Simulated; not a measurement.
# AlP (F-43m): pressure against volume, fitted and tested on a withheld row

The database entry behind the starting cell differs from later determinations by our own check (0.1 to 0.3 % short, probably kX units), so it need not match the best structure at ambient conditions.

System: AlP (F-43m), 1 Al and 1 P in the cell. From the study “Phonons of AlP (F-43m) against volume”.

Method: DFT PBE, scalar-relativistic, plane waves, PAW; PAW set soft_1. Settings shared by all rows: cutoff 420 eV. Only the zone centre was solved, so an instability at another wavevector cannot show here.

Each row is one cell with its response, relaxed at fixed volume as far as symmetry leaves anything free; energies are extrapolated to zero smearing, and E0 is that at rest; shape and atoms are relaxed in each cell where symmetry leaves them free.

Computed values, one withheld:

| volume (Å³/atom) | pressure (GPa) |
| --- | --- |
| 18.79 | 10.83 |
| 19.208 | 8.20 |
| 19.625 | 5.82 |
| 20.043 | 3.68 |
| 20.461 | 1.75 |
| 20.669 | 0.85 |
| 20.878 | 0.01 |
| 21.296 | -1.57 |
| 21.713 | -2.98 |
| 22.131 | ? |

Fit the rows given and predict the pressure at volume = 22.131 Å³/atom.

**Law.** The bulk modulus is B = −dP/d ln V, and it changes with volume, so the pressure is fitted as a parabola in u = ln(V/20.669). In symbols, P = c0 + c1 u + c2 u², with pressure in GPa.

**Fit.** Least squares on 9 rows gives c0 = 0.84501, c1 = -86.6187 and c2 = 188.669.

| volume (Å³/atom) | u | computed | fit | computed − fit |
| --- | --- | --- | --- | --- |
| 18.79 | -0.09531 | 10.83 | 10.815 | 0.015 |
| 19.208 | -0.073308 | 8.20 | 8.209 | -0.009 |
| 19.625 | -0.051831 | 5.82 | 5.841 | -0.021 |
| 20.043 | -0.030755 | 3.68 | 3.687 | -0.007 |
| 20.461 | -0.010114 | 1.75 | 1.740 | 0.010 |
| 20.669 | 0 | 0.85 | 0.845 | 0.005 |
| 20.878 | 0.010061 | 0.01 | -0.007 | 0.017 |
| 21.296 | 0.029884 | -1.57 | -1.575 | 0.005 |
| 21.713 | 0.049276 | -2.98 | -2.965 | -0.015 |

At V = 20.669, where u = 0, the slope gives B = −dP/d ln V = 86.6 GPa. The fit crosses zero pressure at u = 0.00997, V = 20.88 Å³/atom.

**Prediction.** At volume = 22.131 Å³/atom, u = 0.068344, so the law predicts -4.194 GPa. The computed value is -4.26 GPa, 0.066 below the prediction (1.6 % of it). The row lies beyond the fitted rows, so this is an extrapolation. The miss is 5.2 times the rms residual of the fit, 0.013.

Wall times in the study that this comes from, which may hold more runs than are used here (PBE, AlP, 2 atoms, cutoff 420 eV), all on 4 threads of AMD EPYC 7B13 (Zen 3), shared host:

| run | k-mesh | runs | wall time |
| --- | --- | --- | --- |
| cell relaxation | 8×8×8 | 1 | 1.5 s |
| cell relaxation | 12×12×12 | 1 | 1.4 s |
| DFPT phonons and Raman tensors | 12×12×12 | 1 | 36 s |
| SCF | 12×12×12 | 9 | 0.59 to 0.66 s each |
| DFPT phonons | 12×12×12 | 9 | 12 to 14 s each |

[Hosts, paths, dates, database ids (printed as entryN), source tags and the programs' standing remarks are cut or masked in the printed files.]
